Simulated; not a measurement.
## From LDA to G0W0: PPbS3 (P2_1/c)

How far does one-shot GW move the LDA gap of PPbS3 (P2_1/c)?

Method: LDA, then G0W0 on it, plane waves, PAW.

### 1. Set-up

It takes space group P2_1/c (No. 14, monoclinic). Conventional cell: a = 6.720 Å, b = 7.542 Å, c = 11.402 Å, α = 90.00°, β = 124.42°, γ = 90.00°. P has 3 S at 2.02 to 2.03 Å and 1 P at 2.23 Å nearest. Nearest to Pb lie 8 S at 3.01 to 3.22 Å. S has 1 P at 2.02 Å and 3 Pb at 3.13 to 3.22 Å nearest. S has 1 P at 2.03 Å and 3 Pb at 3.05 to 3.19 Å nearest. Nearest to S lie 1 P at 2.02 Å and 2 Pb at 3.01 to 3.04 Å. Farther neighbours and most contacts between anions are not listed.

The cell and positions are those that the Materials Project relaxed with its own functionals (PBE, PBE+U or r2SCAN), kept fixed. Spin-orbit coupling is left out unless a step names it. The default PAW set here is soft_2. Its files were made with PBE.

### 2. The LDA band structure

Levels along a band path and on the mesh show where this functional puts the band edges.

This step: DFT, LDA, plane waves, PAW.

input.yaml

```yaml
crystal:
  lattice:
    - [6.7201288317, 0.0, 0.0]
    - [0.0, 7.54168117, 0.0]
    - [-6.4445218151, 0.0, 9.405765524]
  atoms:
    - { symbol: P, position: [0.37214592, 0.39146235, 0.93454498] }
    - { symbol: P, position: [0.37214592, 0.10853765, 0.43454498] }
    - { symbol: P, position: [0.62785408, 0.60853765, 0.06545502] }
    - { symbol: P, position: [0.62785408, 0.89146235, 0.56545502] }
    - { symbol: Pb, position: [0.28345885, 0.87921129, 0.74889523] }
    - { symbol: Pb, position: [0.71654115, 0.37921129, 0.75110477] }
    - { symbol: Pb, position: [0.71654115, 0.12078871, 0.25110477] }
    - { symbol: Pb, position: [0.28345885, 0.62078871, 0.24889523] }
    - { symbol: S, position: [0.77680233, 0.80977658, 0.46243223] }
    - { symbol: S, position: [0.41051231, 0.79992893, 0.05934958] }
    - { symbol: S, position: [0.41051231, 0.70007107, 0.55934958] }
    - { symbol: S, position: [0.22319767, 0.30977658, 0.03756777] }
    - { symbol: S, position: [0.1348319, 0.49586517, 0.74069272] }
    - { symbol: S, position: [0.1348319, 0.00413483, 0.24069272] }
    - { symbol: S, position: [0.58948769, 0.20007107, 0.94065042] }
    - { symbol: S, position: [0.22319767, 0.19022342, 0.53756777] }
    - { symbol: S, position: [0.8651681, 0.50413483, 0.25930728] }
    - { symbol: S, position: [0.58948769, 0.29992893, 0.44065042] }
    - { symbol: S, position: [0.8651681, 0.99586517, 0.75930728] }
    - { symbol: S, position: [0.77680233, 0.69022342, 0.96243223] }
kpoints:
  mp_grid: { grid: [4, 4, 4] }
  band_path:
    path:
      - [0.0, 0.0, 0.0]
      - [0.0, 0.5, 0.0]
      - [0.0, 0.5, 0.5]
      - [0.0, 0.0, 0.5]
      - [0.0, 0.0, 0.0]
      - [-0.5, 0.0, 0.5]
      - [-0.5, 0.5, 0.5]
      - [0.0, 0.5, 0.0]
      - [-0.5, 0.5, 0.0]
      - [-0.5, 0.0, 0.0]
      - [0.0, 0.0, 0.0]
    npoints: 10
hamiltonian:
  xc: lda
scf:
  occupations: { method: fermi_dirac, width: 0.02 }
  n_extra_bands: 10
output:
  eigenvalues: true
```

Started as:

```console
$ dft run input.yaml --threads 24 --pin off --max-ram 82944MiB --backend cuda --events-out ev --progress --plain --runs-dir out --devices 1 --max-vram 78GiB
```

Numbers of over 12 decimals in the logs are rounded to 6 here.

Output:

```text
scf.n_extra_bands = 10 over 74 filled bands (N_el = 148.0): the run solves 84 bands
GPUs: using 1 of 1 available (devices: 1).
Engine: dft, aarch64-unknown-linux-gnu
Pseudopotentials: kind: paw
Pseudopotential: P, paw, valence charge 5, recommended cutoff 420 eV (normal), P.paw
Pseudopotential: Pb, paw, valence charge 14, recommended cutoff 420 eV (normal), Pb.paw
Pseudopotential: S, paw, valence charge 6, recommended cutoff 420 eV (normal), S.paw
Functional definition: SPW92
  exchange = slater_x
  correlation = pw_c
device memory: the entry about to start is reckoned to put 10.4 GiB on a device that reports 173.1 GiB free (of which the cap on the GPU budget leaves the run 78.0 GiB)
GPU FFT provider: cuFFT
GPU libraries: cuBLAS 13.8.1, cuFFT 12.4.0, cuSOLVER 12.3.2
GPU matrix products: emulated (plane waves: as basis.precision tells), large ones in fixed point in workspaces of 1.00 GiB
Crystal: 20 atoms, lattice volume = 476.694 Å³
Basis set: ecut = 420 eV, 9317 PW (Γ)
Bands: 84, of which v1, the nominal top of the filled ones, is band 74 counted from 1 (73 counted from 0)
Symmetry: 4 space group operations
Space group: P21/c (ITA 14), of the structure as read, at distance tolerance 7.8e-5 Å
k-points: 30 of 64
Non-local potential: P, projectors of the file, l = 0: 2, l = 1: 2, l = 2: 2
Non-local potential: Pb, projectors of the file, l = 0: 2, l = 1: 2, l = 2: 2, l = 3: 2
Non-local potential: S, projectors of the file, l = 0: 2, l = 1: 2, l = 2: 2
PAW form: soft (Blöchl's): semilocal exchange-correlation on the pseudo side does not see the compensation charge
PAW frozen core: P, regenerated for the run's functional, and the local potential with it (the file was generated under x = pbe(κ = 0.804, μ = 0.219515), c = pbe(β = 0.066725))
PAW frozen core: Pb, regenerated for the run's functional, and the local potential with it (the file was generated under x = pbe(κ = 0.804, μ = 0.219515), c = pbe(β = 0.066725))
PAW frozen core: S, regenerated for the run's functional, and the local potential with it (the file was generated under x = pbe(κ = 0.804, μ = 0.219515), c = pbe(β = 0.066725))
PAW one-centre angular grid: P, 110 points (default); XC on 64 Gauss nodes
PAW one-centre angular grid: Pb, 590 points (default); XC on 64 Gauss nodes
PAW one-centre angular grid: S, 110 points (default); XC on 64 Gauss nodes
Initial density: superposition of atomic densities (neutral atoms: chi_scale 0, normalization atom), corrected by the library's trained network
Initial wavefunctions: pseudopotential atomic-orbital guess
GPU buffer pool allocated for 194400 grid points (all kernels)
GPU transforms: local potential and band sums: pruned to the plane-wave sphere, on 45×54×80
Functional: x = slater, c = lda
SCF iter   1: F=—  HF=-59756.084581 eV  |F-HF|=—  |Δ(HF+E_count)|=         —  Δρ=5.91e-3  dr2=1.98e-1  ethr=1.77e-3  ⟨swp⟩=9.5  Hψ=12708  notcnv=0
preconditioner: auto → Resta (q_TF=auto, 2.245 Å⁻¹)  ε∞=4.3  [insulator: Δε(μ)=2.037 eV  Ē_g=11.427 eV  σ=0.020 eV  W_gap=1.00  n_scr=94 (ndim 8)  ℏωp=20.7 eV  f_vac=0.012  D(μ)=0.00/eV (n_scr^D=0)  ε∞_Penn≈4.3]
SCF iter   2: F=—  HF=-59756.035558 eV  |F-HF|=—  |Δ(HF+E_count)|=   4.90e-2  Δρ=2.89e-3  dr2=3.65e-2  ethr=1.34e-4  ⟨swp⟩=2.8  Hψ=4285  notcnv=0  defer=120
SCF iter   3: F=—  HF=-59756.025947 eV  |F-HF|=—  |Δ(HF+E_count)|=   9.61e-3  Δρ=6.65e-4  dr2=2.22e-3  ethr=2.46e-5  ⟨swp⟩=3.9  Hψ=4968  notcnv=0  defer=120
SCF iter   4: F=—  HF=-59756.025590 eV  |F-HF|=—  |Δ(HF+E_count)|=   3.57e-4  Δρ=1.43e-4  dr2=1.13e-4  ethr=1.50e-6  ⟨swp⟩=2.2  Hψ=3863  notcnv=0  defer=120
SCF iter   5: F=—  HF=-59756.025629 eV  |F-HF|=—  |Δ(HF+E_count)|=   3.93e-5  Δρ=4.60e-5  dr2=1.69e-5  ethr=7.66e-8  ⟨swp⟩=2.8  Hψ=5587  notcnv=0  defer=120
SCF iter   6: F=—  HF=-59756.025629 eV  |F-HF|=—  |Δ(HF+E_count)|=   9.63e-7  Δρ=1.55e-5  dr2=2.01e-6  ethr=1.14e-8  ⟨swp⟩=2.0  Hψ=4686  notcnv=0  defer=120
SCF iter   7: F=—  HF=-59756.025628 eV  |F-HF|=—  |Δ(HF+E_count)|=   2.96e-7  Δρ=4.80e-6  dr2=1.61e-7  ethr=1.36e-9  ⟨swp⟩=3.0  Hψ=5648  notcnv=0  defer=120
SCF iter   8: F=-59756.025628 eV  HF=-59756.025628 eV  |F-HF|=1.53e-8  |Δ(HF+E_count)|=   7.25e-9  Δρ=1.42e-6  dr2=2.07e-8  ethr=6.76e-11  ⟨swp⟩=12.2  Hψ=8433  notcnv=0
SCF 1 converged in 8 iterations: F = -59756.025628 eV  dr2 = 2.07e-8
  greatest PAW one-centre occupation: 0.982 electrons in one spin orbital (limit 2), on the Pb atom at site 6 (counted from 0), in its partial waves of l = 2
concurrent solve slots: 21 of 24 are kept, ahead of what memory takes: no pass of the eigensolver takes more rounds on 21
device memory: the entry about to start is reckoned to put 16.2 GiB on a device that reports 173.1 GiB free (of which the cap on the GPU budget leaves the run 78.0 GiB)
NSCF: frozen V_eff on 101 k-points
SCF converged after 8 iterations
Free energy (F): -59756.025628 eV
Harris-Foulkes:  -59756.025628 eV  (|F-HF|=1.53e-8)
Internal energy: -59756.025628 eV  (E = F + TS)
E sigma→0 (E₀):  -59756.025628 eV
Fermi energy:    6.315292 eV
--- Per-component energies (eV) ---
  E_band       = -444.581208
  E_kinetic    = 2723.293367
  E_local      = -7134.938483  (includes V_loc(G=0)·N_el)
  E_nonlocal   = 1908.322977
  E_hartree    = 2658.699072
  E_xc         = -2278.615580
  E_vxc        = -1832.661940  (∫ρ·V_xc dr)
  E_paw        = -49384.349176  (= ΣΔE_a)
  E_vpaw       = -1426.000659  (= ΣTr[D̂ρ^β])
  E_aug_tail   = 0.000218  (compensation charges beyond the density's cutoff)
  E_ewald      = -8250.434945
  E_core_change = 1.996922  (= ΣΔE_core)
  E_smearing   = -0.000000  (= −TS)
  E_closure    = -0.000000  (closes the sum)
  Σ components = -59756.025628   (vs F -59756.025628, Δ=0.00e0)
--- Band table (eV; the first three rows and the last of 30) ---
  k-point 0: bands = [... 70 lower, 5.0783, 5.0808, 5.1245, 5.1723, 7.6203, 7.8549, 8.1589, 8.2430, ... 6 higher]
  k-point 1: bands = [... 70 lower, 4.9056, 5.0569, 5.1648, 5.1943, 7.7709, 8.0017, 8.1927, 8.2940, ... 6 higher]
  k-point 2: bands = [... 70 lower, 4.9967, 4.9967, 5.1328, 5.1328, 8.0422, 8.0422, 8.2294, 8.2294, ... 6 higher]
  k-point 29: bands = [... 70 lower, 4.9097, 4.9097, 5.1801, 5.1801, 8.0917, 8.0917, 8.4356, 8.4356, ... 6 higher]
```

The job ended after 3.9 s (1 × NVIDIA GB200 (shared by 2 runs) with 24 threads of Arm Neoverse V2, shared host; peak memory 1.2 GiB; 19 s of CPU time).

This step gave:

* filled bands: 74
* gap: 2.071 eV
* valence top at: k = (-0.150, 0.000, 0.150)
* conduction bottom at: k = (-0.500, 0.300, 0.000)
* least direct gap: 2.219 eV

Over mesh and path the gap is 2.071 eV, from k = (-0.150, 0.000, 0.150) to k = (-0.500, 0.300, 0.000). The least direct gap found is 2.219 eV, at k = (-0.500, 0.350, 0.000). On the 4×4×4 mesh alone the same run gives 2.114 eV, so that mesh misses an edge of LDA: 2.114 − 2.071 = +0.043 eV.

The electronic bands at the labelled points (eV, zero at the top of the highest nominally filled band):

```tsv
point	band 71	band 72	band 73	band 74	band 75	band 76	band 77	band 78
Γ	-0.20	-0.19	-0.15	-0.10	2.35	2.58	2.88	2.97
halfway	-0.40	-0.21	-0.12	-0.04	2.32	2.47	3.00	3.07
Z	-0.30	-0.30	-0.07	-0.07	2.57	2.57	3.12	3.12
halfway	-0.25	-0.25	-0.11	-0.11	2.64	2.64	3.07	3.07
D	-0.32	-0.32	-0.11	-0.11	2.80	2.80	2.84	2.84
halfway	-0.28	-0.28	-0.17	-0.17	2.75	2.75	2.93	2.93
B	-0.28	-0.28	-0.14	-0.14	2.77	2.77	2.95	2.95
halfway	-0.37	-0.22	-0.11	-0.08	2.50	2.73	2.92	3.02
Γ	-0.20	-0.19	-0.15	-0.10	2.35	2.58	2.88	2.97
halfway	-0.45	-0.30	-0.17	-0.05	2.32	2.67	2.84	2.94
A	-0.46	-0.46	-0.10	-0.10	2.34	2.34	3.10	3.10
halfway	-0.40	-0.40	-0.14	-0.14	2.57	2.57	3.10	3.10
E	-0.36	-0.36	-0.09	-0.09	2.82	2.82	3.16	3.16
halfway	-0.31	-0.31	-0.07	-0.07	2.62	2.62	3.13	3.13
Z	-0.30	-0.30	-0.07	-0.07	2.57	2.57	3.12	3.12
halfway	-0.33	-0.33	-0.19	-0.19	2.64	2.64	3.19	3.19
C2	-0.39	-0.39	-0.13	-0.13	2.18	2.18	2.74	2.74
halfway	-0.42	-0.30	-0.20	-0.17	2.08	2.48	2.65	2.77
Y2	-0.33	-0.26	-0.24	-0.19	2.18	2.48	2.58	2.65
halfway	-0.44	-0.33	-0.13	-0.03	2.36	2.62	2.72	3.12
Γ	-0.20	-0.19	-0.15	-0.10	2.35	2.58	2.88	2.97
```

### 3. One-shot GW

G0W0 replaces the xc potential by a self-energy built once from the orbitals of the start. Levels are corrected in the window of bands that the input names, at points of the mesh.

This step: G0W0 on LDA, plane waves, PAW.

Edit input.yaml of step 2 so:

```diff
@@ -27,17 +27,3 @@
 kpoints:
-  mp_grid: { grid: [4, 4, 4] }
-  band_path:
-    path:
-      - [0.0, 0.0, 0.0]
-      - [0.0, 0.5, 0.0]
-      - [0.0, 0.5, 0.5]
-      - [0.0, 0.0, 0.5]
-      - [0.0, 0.0, 0.0]
-      - [-0.5, 0.0, 0.5]
-      - [-0.5, 0.5, 0.5]
-      - [0.0, 0.5, 0.0]
-      - [-0.5, 0.5, 0.0]
-      - [-0.5, 0.0, 0.0]
-      - [0.0, 0.0, 0.0]
-    npoints: 10
+  mp_grid: { grid: [2, 2, 2] }
 hamiltonian:
@@ -45,5 +31,8 @@
 scf:
-  occupations: { method: fermi_dirac, width: 0.02 }
-  n_extra_bands: 10
-output:
-  eigenvalues: true
+  occupations: { method: fixed }
+gw:
+  n_empty_bands: 924
+  ecut_chi: 90.0
+  qp_bands: [v4, c4]
+  qp_kpoints: band_edges
+  screening: { model: contour_deformation }
```

Output:

```text
GPUs: using 1 of 1 available (devices: 1).
[...]
Crystal: 20 atoms, lattice volume = 476.694 Å³
Basis set: ecut = 420 eV, 9317 PW (Γ)
Bands: 94, of which v1, the nominal top of the filled ones, is band 74 counted from 1 (73 counted from 0)
Symmetry: 4 space group operations
[...]
k-points: 8
[...]
SCF iter   1: F=—  HF=-59756.075999 eV  |F-HF|=—  |Δ(HF+E_count)|=         —  Δρ=5.93e-3  dr2=2.03e-1  ethr=1.77e-3  ⟨swp⟩=5.9  Hψ=2982  notcnv=0  defer=138
[...]
SCF iter   7: F=-59756.006011 eV  HF=-59756.006011 eV  |F-HF|=1.85e-8  |Δ(HF+E_count)|=   7.67e-7  Δρ=3.26e-6  dr2=8.24e-8  ethr=6.76e-11  ⟨swp⟩=12.9  Hψ=4633  notcnv=0
SCF 1 converged in 7 iterations: F = -59756.006011 eV  dr2 = 8.24e-8
[...]
NSCF: frozen V_eff on 8 k-points
the band table was solved once the SCF had ended and its energy, with any forces and stress, was formed, with the checks that follow a solve (2992 applications of the Hamiltonian). They found nothing against the state; the energy, forces and stress were not computed again (output.eigenvalues in the input reference)
[...]
G₀W₀ screening: q 1/8
[... further progress lines ...]
[...]
SCF converged after 7 iterations
[...]
0    78      8.2430    -8.8243    -3.9191   -13.3831  0.7732     8.8892     8.8827  root
     1    71      4.9979   -17.7639     2.2056   -15.2230  0.7370     4.6605     4.6625  root
     1    72      4.9979   -17.7639     2.2056   -15.2230  0.7370     4.6605     4.6625  root
     1    73      5.1339   -17.7427     2.1127   -15.3188  0.7387     4.8211     4.8228  root
     1    74      5.1339   -17.7427     2.1127   -15.3188  0.7387     4.8211     4.8228  root
     1    75      8.0417    -8.6395    -3.7948   -13.0552  0.7759     8.6685     8.6626  root
     1    76      8.0417    -8.6395    -3.7948   -13.0552  0.7759     8.6685     8.6626  root
     1    77      8.2289    -8.9650    -3.9008   -13.5201  0.7722     8.8899     8.8831  root
     1    78      8.2289    -8.9650    -3.9008   -13.5201  0.7722     8.8899     8.8831  root
     2    71      4.9766   -17.6171     2.0656   -15.2428  0.7401     4.6663     4.6679  root
     2    72      4.9766   -17.6171     2.0656   -15.2428  0.7401     4.6663     4.6679  root
     2    73      5.2048   -17.5510     1.8858   -15.3940  0.7444     4.9325     4.9337  root
     2    74      5.2048   -17.5510     1.8858   -15.3940  0.7444     4.9325     4.9337  root
     2    75      7.8489    -8.4440    -3.7012   -12.7361  0.7793     8.4449     8.4398  root
     2    76      7.8489    -8.4440    -3.7012   -12.7361  0.7793     8.4449     8.4398  root
     2    77      8.3888    -9.3173    -3.9528   -13.9486  0.7682     9.0750     9.0672  root
     2    78      8.3888    -9.3173    -3.9528   -13.9486  0.7682     9.0750     9.0672  root
     3    71      4.9579   -17.7665     2.2407   -15.1943  0.7359     4.6245     4.6265  root
     3    72      4.9579   -17.7665     2.2407   -15.1943  0.7359     4.6245     4.6265  root
     3    73      5.1696   -17.5753     1.9921   -15.2908  0.7422     4.8757     4.8772  root
     3    74      5.1696   -17.5753     1.9921   -15.2908  0.7422     4.8757     4.8772  root
     3    75      8.0747    -8.8175    -3.8573   -13.3160  0.7738     8.7223     8.7159  root
     3    76      8.0747    -8.8175    -3.8573   -13.3160  0.7738     8.7223     8.7159  root
     3    77      8.1105    -8.7606    -3.7073   -13.0639  0.7748     8.7119     8.7065  root
     3    78      8.1105    -8.7606    -3.7073   -13.0639  0.7748     8.7119     8.7065  root
     4    71      4.9477   -17.7604     1.9450   -15.5479  0.7420     4.6789     4.6801  root
     4    72      5.0115   -17.8051     2.3803   -15.0664  0.7327     4.6506     4.6531  root
     4    73      5.0327   -17.6137     2.1583   -15.1394  0.7382     4.7149     4.7167  root
     4    74      5.0840   -17.7095     2.0273   -15.3809  0.7407     4.7811     4.7827  root
     4    75      7.4541    -8.7625    -3.4961   -12.8268  0.7782     8.0266     8.0223  root
     4    76      7.7556    -8.1306    -3.6369   -12.3258  0.7850     8.3183     8.3139  root
     4    77      7.8529    -8.7027    -3.6435   -12.9442  0.7791     8.4562     8.4509  root
     4    78      7.9204    -8.1834    -3.9040   -12.7044  0.7756     8.5433     8.5375  root
     5    71      4.8142   -17.3640     2.2207   -14.8088  0.7352     4.4776     4.4797  root
     5    72      4.8142   -17.3640     2.2207   -14.8088  0.7352     4.4776     4.4797  root
     5    73      5.1775   -17.8851     2.0740   -15.5025  0.7409     4.8673     4.8689  root
     5    74      5.1775   -17.8851     2.0740   -15.5025  0.7409     4.8673     4.8689  root
     5    75      7.6159    -8.3243    -3.6839   -12.5910  0.7797     8.2037     8.1988  root
     5    76      7.6159    -8.3243    -3.6839   -12.5910  0.7797     8.2037     8.1988  root
     5    77      8.3746    -8.6638    -3.9110   -13.2104  0.7698     9.0172     9.0102  root
[...]
6    75      7.4544    -8.5802    -3.5769   -12.7362  0.7812     8.0382     8.0336  root
     6    76      7.4544    -8.5802    -3.5769   -12.7362  0.7812     8.0382     8.0336  root
     6    77      8.0125    -8.2982    -3.7466   -12.6412  0.7786     8.6143     8.6089  root
     6    78      8.0125    -8.2982    -3.7466   -12.6412  0.7786     8.6143     8.6089  root
     7    71      4.9081   -17.5603     2.1319   -15.1225  0.7374     4.6006     4.6023  root
     7    72      4.9081   -17.5603     2.1319   -15.1225  0.7374     4.6006     4.6023  root
     7    73      5.1813   -17.4926     1.9432   -15.2578  0.7437     4.8882     4.8896  root
     7    74      5.1813   -17.4926     1.9432   -15.2578  0.7437     4.8882     4.8896  root
     7    75      8.0922    -8.9323    -3.6796   -13.1953  0.7749     8.6809     8.6756  root
     7    76      8.0922    -8.9323    -3.6796   -13.1953  0.7749     8.6809     8.6756  root
     7    77      8.4362    -8.3660    -3.8833   -12.8492  0.7732     9.0420     9.0360  root
     7    78      8.4362    -8.3660    -3.8833   -12.8492  0.7732     9.0420     9.0360  root
```

Elapsed: 16 s, on 1 × NVIDIA GB200 (shared by 2 runs) with 24 threads; peak memory 3.7 GiB; 53 s of CPU time.

This step gave:

| Item | Value |
| --- | --- |
| bands summed | 998 |
| RPA ε∞ on this mesh (eigenvalues) | 7.569, 7.899, 8.135 |
| plane waves in the screening matrix | 927 |
| q-points in the mesh | 8 |
| G0W0 gap over the corrected points | 3.089 eV |
| k of the valence top | 0, -0.5, 0 |
| k of the conduction bottom | -0.5, 0, 0 |
| starting gap on the mesh | 2.249 eV |
| Z at the valence top | 0.7444 |
| Z at the conduction bottom | 0.7782 |
| least direct G0W0 gap over the corrected points | 3.122 eV |

Over all 8 irreducible mesh points the G0W0 gap is 3.089 eV, from k = (0.000, -0.500, 0.000) to k = (-0.500, 0.000, 0.000). The LDA gap of this run on the mesh is 2.249 eV. The two states that bound the G0W0 gap lie that far apart at the start, so the correction of the gap is 3.089 − 2.249 = +0.840 eV. The start of this run differs from the step before in mesh (4×4×4 and 2×2×2).

Labels follow the order of the start: v1 is the top filled band, c1 the lowest empty one; levels that stay degenerate share a row, the window can cut a multiplet, doubted levels are not marked in this list, bands outside the window were not corrected, and the list may be a part of the corrected levels. The levels before and after the correction (eV, zero at the valence-band top of each column):

```tsv
	conduction bottom	valence top
Kohn-Sham	2.25	0.00
G0W0	3.09	0.00
```

```tsv
	level	occupation	energy (eV)
Kohn-Sham	(0 -0.5 0) v3	2	-0.228
Kohn-Sham	(0 -0.5 0) v2-v1	2	0.000
Kohn-Sham	(0 -0.5 0) c1-c2	0	2.644
Kohn-Sham	(0 -0.5 0) c3	0	3.184
Kohn-Sham	(-0.5 0 0) v3	2	-0.193
Kohn-Sham	(-0.5 0 0) v2	2	-0.172
Kohn-Sham	(-0.5 0 0) v1	2	-0.121
Kohn-Sham	(-0.5 0 0) c1	0	2.249
Kohn-Sham	(-0.5 0 0) c2	0	2.551
Kohn-Sham	(-0.5 0 0) c3	0	2.648
G0W0	(0 -0.5 0) v3	2	-0.266
G0W0	(0 -0.5 0) v2-v1	2	0.000
G0W0	(0 -0.5 0) c1-c2	0	3.506
G0W0	(0 -0.5 0) c3	0	4.134
G0W0	(-0.5 0 0) v3	2	-0.281
G0W0	(-0.5 0 0) v2	2	-0.217
G0W0	(-0.5 0 0) v1	2	-0.151
G0W0	(-0.5 0 0) c1	0	3.089
G0W0	(-0.5 0 0) c2	0	3.380
G0W0	(-0.5 0 0) c3	0	3.517
```

The parts of the quasiparticle energy for the two states that bound the G0W0 gap, in eV on the run's own scale (QP = start + Σx + Σc − Vxc, with Σc at the quasiparticle energy):

```tsv
edge	k	band	start	Σx	Σc	Vxc	Z	QP
valence top	(0.000, -0.500, 0.000)	73	5.205	−17.551	1.886	−15.394	0.744	4.934
conduction bottom	(-0.500, 0.000, 0.000)	75	7.454	−8.762	−3.496	−12.827	0.778	8.022
```

[end of part 1 of 2]

[Paths, hosts, dates, memory and timing lines, banners, echoed tables and standing remarks are left out of the program output.]

[Logs are printed without paths, hosts, clocks, repeated set-up lines and the standing remarks that a program may print on its own settings, such as how far it seeks lower states.]

[Runs of the session that timed out or met a known fault of the program may be left out.]

[Cells called generated may have been cut or substituted from an entry of the Crystallography Open Database or the Materials Project.]

[Hosts, paths, dates, database ids (printed as entryN), source tags and the programs' standing remarks are cut or masked in the printed files.]

[Where an RPA ε∞ is given, it is that of the G0W0 mesh and is not shown converged in it. Names of k-points follow the symmetry that the program found, which can be lower than the space group named. Band edges on a path are those of the sampled points; other points can move an edge, and change direct to indirect where valleys lie close.]

[Hybrid gaps are those of their k-mesh and are not shown converged in it.]
